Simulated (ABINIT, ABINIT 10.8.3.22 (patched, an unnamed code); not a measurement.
## How the form of the self-energy moves the gap of NaF (Villiaumite)

How much does the gap of NaF (Villiaumite) depend on the approximation to the self-energy?

Method: PBEsol and many-body steps on it, plane waves, in ABINIT 10.8.3.22 (patched build).

**1. Set-up**

Symmetry: Fm-3m, No. 225, cubic system. Conventional cell: a = 4.640 Å, b = 4.640 Å, c = 4.640 Å, α = 90.00°, β = 90.00°, γ = 90.00°. Nearest to Na lie 6 F at 2.32 Å. Nearest to F lie 6 Na at 2.32 Å. Farther neighbours and most contacts between anions are not listed.

The cell and positions come from the Crystallography Open Database and are kept as given unless a step says otherwise.

**2. Empty states on the mesh, 4×4×4 mesh, 90 bands**

This step: ABINIT 10.8.3.22 (patched build); DFT, PBEsol, plane waves, norm-conserving pseudopotentials.

The sums over transitions need many empty states on a uniform mesh; this step solves for them.

run.abi

```
acell 3*1.0 Angstrom
rprim 
  -0.000000000000 2.320000000000 2.320000000000
  2.320000000000 -0.000000000000 2.320000000000
  2.320000000000 2.320000000000 -0.000000000000
ntypat 2
znucl 11 9
natom 2
typat 1 2
xred 
  0.000000000000 0.000000000000 0.000000000000
  0.500000000000 0.500000000000 0.500000000000
pp_dirpath "pseudos"
pseudos "Na.upf, F.upf"
ecut 38
ngkpt 4 4 4
nshiftk 1
shiftk 0 0 0
kptopt 1
chksymbreak 0
iscf -2
irdden 1
istwfk *1
nband 90
nbdbuf 8
tolwfr 1e-09
nstep 60
prtvol 0
indata_prefix "in"
outdata_prefix "out"
tmpdata_prefix "tmp"
```

On the command line:

```sh
> abinit run.abi > log
```

Numbers of over 12 decimals in the logs are rounded to 6 here.

The program printed:

```text
.Version 10.8.3.22 of ABINIT. v10.8.2 released Aug 2026.

 Symmetries : space group Fm -3 m (#225); Bravais cF (face-center cubic)
[... echo of the input left out ...]
== DATASET  1 ==================================================================
-   mpi_nproc: 1, omp_nthreads: -1 (-1 if OMP is not activated)

--- !DatasetInfo
iteration_state: {dtset: 1, }
dimensions: {natom: 2, nkpt: 8, mband: 90, nsppol: 1, nspinor: 1, nspden: 1, mpw: 1917, }
cutoff_energies: {ecut:  38.0, pawecutdg:  -1.0, }
[...]
4.26576    4.26576    4.26576    4.47887    4.47887    4.50510    4.50510    4.50510
   4.59000    4.60142    4.60142    4.60142    4.63970    4.63970    4.66159    4.70974
   4.70978    4.71025
 prteigrs : prtvol=0 or 1, do not print more k-points.

== END DATASET(S) ==============================================================
================================================================================

 -outvars: echo values of variables after computation  --------
            nband          90
             nkpt           8
          spgroup         225
 [... the other variables as echoed above ...]

 Calculation completed.
```

Wall time 22 s (1 MPI rank of Arm Neoverse V2, shared host); peak memory 0.08 GiB.

This step gave:

```
gap                                                           : 6.181 eV
k of the valence top                                          : 0, 0, 0
k of the conduction bottom                                    : 0, 0, 0
least direct gap                                              : 6.181 eV
k points computed                                             : 8
lowest point of the top converged band, above the valence top : 116.0911 eV
```

On this mesh the gap is 6.181 eV.

The density comes from a self-consistent run that is not shown.

**3. Screening, 4×4×4 mesh, 38 bands, screening to 141.5 eV**

The RPA dielectric matrix is built and inverted for each q.

This step: RPA screening on PBEsol, plane waves, norm-conserving pseudopotentials.

Changes to run.abi since step 2:

```diff
@@ -20,10 +20,11 @@
 chksymbreak 0
-iscf -2
-irdden 1
 istwfk *1
-nband 90
-nbdbuf 8
-tolwfr 1e-09
-nstep 60
-prtvol 0
+occopt 1
+irdwfk 1
+optdriver 3
+nband 38
+ecuteps 5.2
+inclvkb 2
+awtr 1
+symchi 1
 indata_prefix "in"
```

On the command line:

```sh
> abinit run.abi > log
```

The program printed:

```text
.Version 10.8.3.22 of ABINIT. v10.8.2 released Aug 2026.

 Symmetries : space group Fm -3 m (#225); Bravais cF (face-center cubic)
[... echo of the input left out ...]
== DATASET  1 ==================================================================
-   mpi_nproc: 1, omp_nthreads: -1 (-1 if OMP is not activated)

--- !DatasetInfo
iteration_state: {dtset: 1, }
dimensions: {natom: 2, nkpt: 8, mband: 38, nsppol: 1, nspinor: 1, nspden: 1, mpw: 1917, }
cutoff_energies: {ecut:  38.0, pawecutdg:  -1.0, }
electrons: {nelect:   1.60000000E+01, charge:   0.00000000E+00, occopt:   1.00000000E+00, tsmear:   1.00000000E-02, }

 SCREENING: Calculation of the susceptibility and dielectric matrices

 Based on a program developped by R.W. Godby, V. Olevano, G. Onida, and L. Reining.
 Incorporated in ABINIT by V. Olevano, G.-M. Rignanese, and M. Torrent.
.Using double precision arithmetic ; gwpc =  8

[... cell and pseudopotentials left out ...]
--------------------------------------------------------------------------------

 ==== K-mesh for the wavefunctions ====
 Number of points in the irreducible wedge :     8
[... list of points left out ...]
 Together with 48 symmetry operations and time-reversal symmetry
 yields    64 points in the full Brillouin Zone.

 ==== Q-mesh for the screening function ====
 Number of points in the irreducible wedge :     8
[... list of points left out ...]
 Together with 48 symmetry operations and time-reversal symmetry
 yields    64 points in the full Brillouin Zone.

 setmesh: FFT mesh size selected  =    24x   24x   24
          total number of points  =        13824

 vcoul_init : cutoff-mode = AUXILIARY_FUNCTION
 q-points for optical limit:   1
     1)      0.000010    0.000020    0.000030

- screening: taking advantage of time-reversal symmetry
- Maximum band index for partially occupied states nbvw = 8
- Remaining bands to be divided among processors   nbcw = 30
- Number of bands treated by each node ~30

 Number of electrons calculated from density =   16.0000; Expected =   16.0000
 average of density, n =  0.094936
 r_s =    1.3599
 omega_plasma =   29.7215 [eV]

 calculating chi0 at frequencies [eV] :
  1    0.000000E+00    0.000000E+00
  2    0.000000E+00    2.972147E+01

--------------------------------------------------------------------------------
  q-point number  1        q = ( 0.000000, 0.000000, 0.000000) [r.l.u.]
--------------------------------------------------------------------------------
[... chi0 elements left out ...]
 For q-point:  0.000010 0.000020 0.000030
  dielectric constant =   1.8165
  dielectric constant without local fields =   1.9044

  Average fulfillment of the sum rule on Im[epsilon] for q-point    1 :     34.06  [%]
[... wings left out ...]
  q-point number  2        q = ( 0.250000, 0.000000, 0.000000) [r.l.u.]
--------------------------------------------------------------------------------
[... chi0 elements left out ...]
  Average fulfillment of the sum rule on Im[epsilon] for q-point    2 :     50.71  [%]

 [... 6 further q-points ...]
```

Elapsed: 8.5 s, on 1 MPI rank; peak memory 0.14 GiB.

This step gave:

* ε∞ with local fields, on this mesh, along the program's q direction: 1.817
* the same without local fields: 1.904
* plasma frequency: 29.72 eV
* plane waves in the screening matrix: 113

Local fields lower ε∞ by 5 %. On a Γ-centred mesh this coarse the value itself is usually too large, while a short band sum pulls it down.

**4. G0W0, Godby-Needs plasmon pole**

The self-energy is evaluated for the states that the input lists, and the levels follow from it, in one-shot runs by the linearised quasiparticle equation.

This step: G0W0 on PBEsol, plane waves, norm-conserving pseudopotentials.

Changes to run.abi since step 3:

```diff
@@ -23,8 +23,15 @@
 irdwfk 1
-optdriver 3
+optdriver 4
 nband 38
+gwcalctyp 0
+ecutsigx 38
+symsigma 1
+nkptgw 1
+kptgw 
+  0.0000000000 0.0000000000 0.0000000000
+bdgw 
+  6 12
 ecuteps 5.2
-inclvkb 2
-awtr 1
-symchi 1
+irdscr 1
+ppmodel 1
 indata_prefix "in"
```

On the command line:

```sh
> abinit run.abi > log
```

The program printed:

```text
.Version 10.8.3.22 of ABINIT. v10.8.2 released Aug 2026.

 Symmetries : space group Fm -3 m (#225); Bravais cF (face-center cubic)
[... echo of the input left out ...]
== DATASET  1 ==================================================================
-   mpi_nproc: 1, omp_nthreads: -1 (-1 if OMP is not activated)

--- !DatasetInfo
iteration_state: {dtset: 1, }
dimensions: {natom: 2, nkpt: 8, mband: 38, nsppol: 1, nspinor: 1, nspden: 1, mpw: 1917, }
cutoff_energies: {ecut:  38.0, pawecutdg:  -1.0, }
electrons: {nelect:   1.60000000E+01, charge:   0.00000000E+00, occopt:   1.00000000E+00, tsmear:   1.00000000E-02, }

 SIGMA: Calculation of the GW corrections

 Based on a program developped by R.W. Godby, V. Olevano, G. Onida, and L. Reining.
 Incorporated in ABINIT by V. Olevano, G.-M. Rignanese, and M. Torrent.
.Using double precision arithmetic ; gwpc =  8

[... cell and pseudopotentials left out ...]
--------------------------------------------------------------------------------

 ==== K-mesh for the wavefunctions ====
 Number of points in the irreducible wedge :     8
[... list of points left out ...]
 Together with 48 symmetry operations and time-reversal symmetry
 yields    64 points in the full Brillouin Zone.

 ==== Q-mesh for screening function ====
 Number of points in the irreducible wedge :     8
[... list of points left out ...]
 Together with 48 symmetry operations and time-reversal symmetry
 yields    64 points in the full Brillouin Zone.

 vcoul_init : cutoff-mode = AUXILIARY_FUNCTION
 q-points for optical limit:   1
     1)      0.000010    0.000020    0.000030
 setmesh: FFT mesh size selected  =    36x   36x   36
          total number of points  =        46656

 Number of electrons calculated from density =   16.0000; Expected =   16.0000
 average of density, n =  0.094936
 r_s =    1.3599
 omega_plasma =   29.7215 [eV]

 === KS Band Gaps ===
  >>>> For spin  1
   Minimum direct gap =   6.1803 [eV], located at k-point      :   0.0000  0.0000  0.0000
   Fundamental gap    =   6.1803 [eV], Top of valence bands at :   0.0000  0.0000  0.0000
                                       Bottom of conduction at :   0.0000  0.0000  0.0000
 SIGMA fundamental parameters:
 PLASMON POLE MODEL  1
 number of plane-waves for SigmaX                 1917
 number of plane-waves for SigmaC and W            113
 number of plane-waves for wavefunctions          1917
 number of bands                                    38
 number of independent spin polarizations            1
 number of spinorial components                      1
 number of k-points in IBZ                           8
 number of q-points in IBZ                           8
 number of symmetry operations                      48
 number of k-points in BZ                           64
 number of q-points in BZ                           64
 number of frequencies for dSigma/dE                 9
 frequency step for dSigma/dE [eV]                0.25
 number of omega for Sigma on real axis              0
 max omega for Sigma on real axis  [eV]           0.00
 zcut for avoiding poles [eV]                     0.10

 EPSILON^-1 parameters (SCR file):
 dimension of the eps^-1 matrix on file            113
 dimension of the eps^-1 matrix used               113
 number of plane-waves for wavefunctions          1917
 number of bands                                    38
 number of q-points in IBZ                           8
 number of frequencies                               2
 number of real frequencies                          1
 number of imag frequencies                          1

 matrix elements of self-energy operator (all in [eV])

 Perturbative Calculation

--- !SelfEnergy_ee
iteration_state: {dtset: 1, }
kpoint     : [   0.000,    0.000,    0.000, ]
spin       : 1
KS_gap     :    6.180
QP_gap     :   10.453
Delta_QP_KS:    4.273
data: !SigmaeeData |
     Band     E0 <VxcDFT>   SigX SigC(E0)      Z dSigC/dE  Sig(E)    E-E0       E
        6  -1.485 -22.214 -30.058   4.736   0.822  -0.216 -24.769  -2.555  -4.039
        7  -1.485 -22.214 -30.058   4.736   0.822  -0.216 -24.769  -2.555  -4.039
        8  -1.485 -22.214 -30.058   4.736   0.822  -0.216 -24.769  -2.555  -4.039
        9   4.696  -9.609  -5.258  -2.450   0.904  -0.106  -7.890   1.718   6.414
       10  17.416  -7.362  -2.141  -2.922   0.905  -0.104  -5.280   2.082  19.498
       11  17.416  -7.362  -2.141  -2.922   0.905  -0.104  -5.280   2.082  19.498
       12  17.416  -7.362  -2.141  -2.922   0.905  -0.104  -5.280   2.082  19.498

== END DATASET(S) ==============================================================
================================================================================

 -outvars: echo values of variables after computation  --------
           etotal      0.0000000000E+00
            nband          38
             nkpt           8
          spgroup         225
 [... the other variables as echoed above ...]

 Calculation completed.
```

Run time: 2.9 s. Hardware: 1 MPI rank; peak memory 0.14 GiB.

This step gave:

| Item | Value |
| --- | --- |
| G0W0 gap on the points computed | 10.45 eV |
| starting gap on the mesh | 6.181 eV |
| k of the valence top | 0, 0, 0 |
| k of the conduction bottom | 0, 0, 0 |
| Z at the valence top | 0.822 |
| Z at the conduction bottom | 0.904 |
| least direct G0W0 gap on the computed points | 10.45 eV |

The gap on the mesh goes from 6.18 eV to 10.45 eV, a correction of +4.27 eV.

**5. G0W0, Engel-Farid plasmon pole**

Changes to run.abi since step 4:

```diff
@@ -35,3 +35,3 @@
 irdscr 1
-ppmodel 1
+ppmodel 4
 indata_prefix "in"
```

On the command line:

```sh
> abinit run.abi > log
```

The program printed:

```text
.Version 10.8.3.22 of ABINIT. v10.8.2 released Aug 2026.

 Symmetries : space group Fm -3 m (#225); Bravais cF (face-center cubic)
[... echo of the input left out ...]
== DATASET  1 ==================================================================
-   mpi_nproc: 1, omp_nthreads: -1 (-1 if OMP is not activated)

--- !DatasetInfo
iteration_state: {dtset: 1, }
dimensions: {natom: 2, nkpt: 8, mband: 38, nsppol: 1, nspinor: 1, nspden: 1, mpw: 1917, }
cutoff_energies: {ecut:  38.0, pawecutdg:  -1.0, }
electrons: {nelect:   1.60000000E+01, charge:   0.00000000E+00, occopt:   1.00000000E+00, tsmear:   1.00000000E-02, }

 SIGMA: Calculation of the GW corrections

 Based on a program developped by R.W. Godby, V. Olevano, G. Onida, and L. Reining.
 Incorporated in ABINIT by V. Olevano, G.-M. Rignanese, and M. Torrent.
.Using double precision arithmetic ; gwpc =  8

[... cell and pseudopotentials left out ...]
--------------------------------------------------------------------------------

 ==== K-mesh for the wavefunctions ====
 Number of points in the irreducible wedge :     8
[... list of points left out ...]
 Together with 48 symmetry operations and time-reversal symmetry
 yields    64 points in the full Brillouin Zone.

 ==== Q-mesh for screening function ====
 Number of points in the irreducible wedge :     8
[... list of points left out ...]
 Together with 48 symmetry operations and time-reversal symmetry
 yields    64 points in the full Brillouin Zone.

 vcoul_init : cutoff-mode = AUXILIARY_FUNCTION
 q-points for optical limit:   1
     1)      0.000010    0.000020    0.000030
 setmesh: FFT mesh size selected  =    36x   36x   36
          total number of points  =        46656

 Number of electrons calculated from density =   16.0000; Expected =   16.0000
[...]
number of q-points in BZ                           64
 number of frequencies for dSigma/dE                 9
 frequency step for dSigma/dE [eV]                0.25
 number of omega for Sigma on real axis              0
 max omega for Sigma on real axis  [eV]           0.00
 zcut for avoiding poles [eV]                     0.10

 EPSILON^-1 parameters (SCR file):
 dimension of the eps^-1 matrix on file            113
 dimension of the eps^-1 matrix used               113
 number of plane-waves for wavefunctions          1917
 number of bands                                    38
 number of q-points in IBZ                           8
 number of frequencies                               2
 number of real frequencies                          1
 number of imag frequencies                          1

 matrix elements of self-energy operator (all in [eV])

 Perturbative Calculation

--- !SelfEnergy_ee
iteration_state: {dtset: 1, }
kpoint     : [   0.000,    0.000,    0.000, ]
spin       : 1
KS_gap     :    6.180
QP_gap     :   10.473
Delta_QP_KS:    4.293
data: !SigmaeeData |
     Band     E0 <VxcDFT>   SigX SigC(E0)      Z dSigC/dE  Sig(E)    E-E0       E
        6  -1.485 -22.214 -30.058   4.700   0.837  -0.195 -24.845  -2.631  -4.116
        7  -1.485 -22.214 -30.058   4.700   0.837  -0.195 -24.845  -2.631  -4.116
        8  -1.485 -22.214 -30.058   4.700   0.837  -0.195 -24.845  -2.631  -4.116
        9   4.696  -9.609  -5.258  -2.532   0.913  -0.095  -7.947   1.662   6.357
       10  17.416  -7.362  -2.141  -2.965   0.913  -0.095  -5.302   2.059  19.476
       11  17.416  -7.362  -2.141  -2.965   0.913  -0.095  -5.302   2.059  19.476
       12  17.416  -7.362  -2.141  -2.965   0.913  -0.095  -5.302   2.059  19.476

== END DATASET(S) ==============================================================
================================================================================

 -outvars: echo values of variables after computation  --------
           etotal      0.0000000000E+00
            nband          38
             nkpt           8
          spgroup         225
 [... the other variables as echoed above ...]

 Calculation completed.
```

Run time: 2.2 s. Hardware: 1 MPI rank; peak memory 0.15 GiB.

Numbers from this step:

```yaml
g0w0_gap_on_the_points_computed: 10.47 eV
starting_gap_on_the_mesh: 6.181 eV
k_of_the_valence_top: 0, 0, 0
k_of_the_conduction_bottom: 0, 0, 0
z_at_the_valence_top: 0.837
z_at_the_conduction_bottom: 0.913
least_direct_g0w0_gap_on_the_computed_points: 10.47 eV
```

Against G0W0 in ABINIT (4×4×4 mesh, 38 bands, screening to 141.5 eV, Godby-Needs plasmon pole), the gap moves by +0.020 eV.

**6. G0W0, von der Linden-Horsch plasmon pole**

Changes to run.abi since step 5:

```diff
@@ -35,3 +35,3 @@
 irdscr 1
-ppmodel 4
+ppmodel 3
 indata_prefix "in"
```

On the command line:

```sh
> abinit run.abi > log
```

The program printed:

```text
.Version 10.8.3.22 of ABINIT. v10.8.2 released Aug 2026.

 Symmetries : space group Fm -3 m (#225); Bravais cF (face-center cubic)
[... echo of the input left out ...]
== DATASET  1 ==================================================================
-   mpi_nproc: 1, omp_nthreads: -1 (-1 if OMP is not activated)

--- !DatasetInfo
iteration_state: {dtset: 1, }
dimensions: {natom: 2, nkpt: 8, mband: 38, nsppol: 1, nspinor: 1, nspden: 1, mpw: 1917, }
cutoff_energies: {ecut:  38.0, pawecutdg:  -1.0, }
[...]
10  17.416  -7.362  -2.141  -3.088   0.950  -0.053  -5.335   2.026  19.443
       11  17.416  -7.362  -2.141  -3.088   0.950  -0.053  -5.335   2.026  19.443
       12  17.416  -7.362  -2.141  -3.088   0.950  -0.053  -5.335   2.026  19.443

== END DATASET(S) ==============================================================
================================================================================

 -outvars: echo values of variables after computation  --------
           etotal      0.0000000000E+00
            nband          38
             nkpt           8
          spgroup         225
 [... the other variables as echoed above ...]

 Calculation completed.
```

Elapsed: 2.2 s, on 1 MPI rank; peak memory 0.15 GiB.

This step gave:

| Property | Result |
| --- | --- |
| G0W0 gap on the points computed | 10.72 eV |
| starting gap on the mesh | 6.181 eV |
| k of the valence top | 0, 0, 0 |
| k of the conduction bottom | 0, 0, 0 |
| least direct G0W0 gap on the computed points | 10.72 eV |

Against G0W0 in ABINIT (4×4×4 mesh, 38 bands, screening to 141.5 eV, Godby-Needs plasmon pole), the gap moves by +0.267 eV.

**7. One-shot COHSEX**

This step: one-shot COHSEX on PBEsol, plane waves, norm-conserving pseudopotentials.

Changes to run.abi since step 6:

```diff
@@ -25,3 +25,3 @@
 nband 38
-gwcalctyp 0
+gwcalctyp 7
 ecutsigx 38
@@ -35,3 +35,2 @@
 irdscr 1
-ppmodel 3
 indata_prefix "in"
```

On the command line:

```sh
> abinit run.abi > log
```

The program printed:

```text
.Version 10.8.3.22 of ABINIT. v10.8.2 released Aug 2026.

 Symmetries : space group Fm -3 m (#225); Bravais cF (face-center cubic)
[... echo of the input left out ...]
== DATASET  1 ==================================================================
-   mpi_nproc: 1, omp_nthreads: -1 (-1 if OMP is not activated)

--- !DatasetInfo
iteration_state: {dtset: 1, }
dimensions: {natom: 2, nkpt: 8, mband: 38, nsppol: 1, nspinor: 1, nspden: 1, mpw: 1917, }
cutoff_energies: {ecut:  38.0, pawecutdg:  -1.0, }
[...]
10  17.416  -7.362  -2.141  -3.672   1.000   0.000  -5.813   1.549  18.965
       11  17.416  -7.362  -2.141  -3.672   1.000   0.000  -5.813   1.549  18.965
       12  17.416  -7.362  -2.141  -3.672   1.000   0.000  -5.813   1.549  18.965

== END DATASET(S) ==============================================================
================================================================================

 -outvars: echo values of variables after computation  --------
           etotal      0.0000000000E+00
            nband          38
             nkpt           8
          spgroup         225
 [... the other variables as echoed above ...]

 Calculation completed.
```

Run time: 1.8 s. Hardware: 1 MPI rank; peak memory 0.14 GiB.

This step gave:

```
quasiparticle gap on the points computed              : 12.45 eV
starting gap on the mesh                              : 6.181 eV
k of the valence top                                  : 0, 0, 0
k of the conduction bottom                            : 0, 0, 0
least direct quasiparticle gap on the computed points : 12.45 eV
```

Against G0W0 in ABINIT (4×4×4 mesh, 38 bands, screening to 141.5 eV, Godby-Needs plasmon pole), the gap moves by +1.994 eV.

[end of part 1 of 2]

[Paths, hosts, dates, memory and timing lines, banners, echoed tables and standing remarks are left out of the program output.]

[Logs are printed without paths, hosts, clocks, repeated set-up lines and the standing remarks that a program may print on its own settings, such as how far it seeks lower states.]

[Runs of the session that timed out or met a known fault of the program may be left out.]

[Hosts, paths, dates, database ids (printed as entryN), source tags and the programs' standing remarks are cut or masked in the printed files.]

[G0W0 gaps are taken among the corrected bands and points alone; a level outside them can change the order at an edge.]

[Where the unnamed code stands beside ABINIT at settings called matched, ABINIT's density can come from a denser mesh and the files from another edition; pairs whose starting gaps differed by over 0.03 eV were left out, so agreement reads better than it is.]
